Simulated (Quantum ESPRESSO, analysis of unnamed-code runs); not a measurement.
Entries from a set of simulations; values are calculated unless marked as measured.

## BaMgF4 (Cmc2_1):H_i (+1), modes by finite differences (Quantum ESPRESSO)

The cell holds 49 atoms: 8 Ba, 8 Mg, 32 F and 1 H. Its edges and angles: a = 8.207 Å, b = 11.678 Å, c = 7.567 Å, α = 90.0°, β = 105.7°, γ = 90.0°. It derives from BaMgF4. Nearest the centre at fractional (0.564, 0.471, 0.255): F48 at 0.84 Å, H49 at 1.03 Å, Mg27 at 1.28 Å, F31 at 1.80 Å, F29 at 2.29 Å, F21 at 2.34 Å, F5 at 2.39 Å, F34 at 3.07 Å. The cell carries charge +1.

| Item | Value |
| --- | --- |
| method | Quantum ESPRESSO plane-wave DFT, PBEsol, GBRV 1.5 PBEsol potentials; relaxation of all atoms of a defect supercell at fixed charge in a uniform background (and 2 further levels or steps) |
| program | Quantum ESPRESSO 7.5 and analysis of the unnamed code runs 0.2.0 |
| settings of one run | cutoff 612.256 eV, 200 bands, valence H: 1.0, Mg: 10.0, Ba: 10.0, F: 7.0 e, potential kinds H: us, Mg: us, Ba: us, F: us |
| cost | 19 runs, 34 min in all on 4 MPI ranks of Arm Neoverse V2, shared host (the runs of this entry) |
| notes | The cell carries charge +1 in a uniform background. The program’s warnings: negative rho. Limits: harmonic modes at zero temperature, one cell at the zone centre, and PBEsol’s own bond lengths, which move frequencies by a few per cent; hydrogen in a bridge or a short hydrogen bond is strongly anharmonic, and modes on the outer displaced atoms depend on the cut. |
| atoms displaced | 3 |
| highest modes | 1823, 1495, 965, 632 cm⁻¹ |
| highest mode lies on | H49, share 0.97 |

The highest mode lies at 1823 cm⁻¹, with a share of 0.97 on H49. In the relaxed cell the nearest neighbours of H49 are F48 at 1.12 Å, F31 at 1.18 Å and Mg27 at 2.01 Å.

[Hosts, paths, dates, database ids (printed as entryN), source tags and the programs' standing remarks are cut or masked in the printed files.]
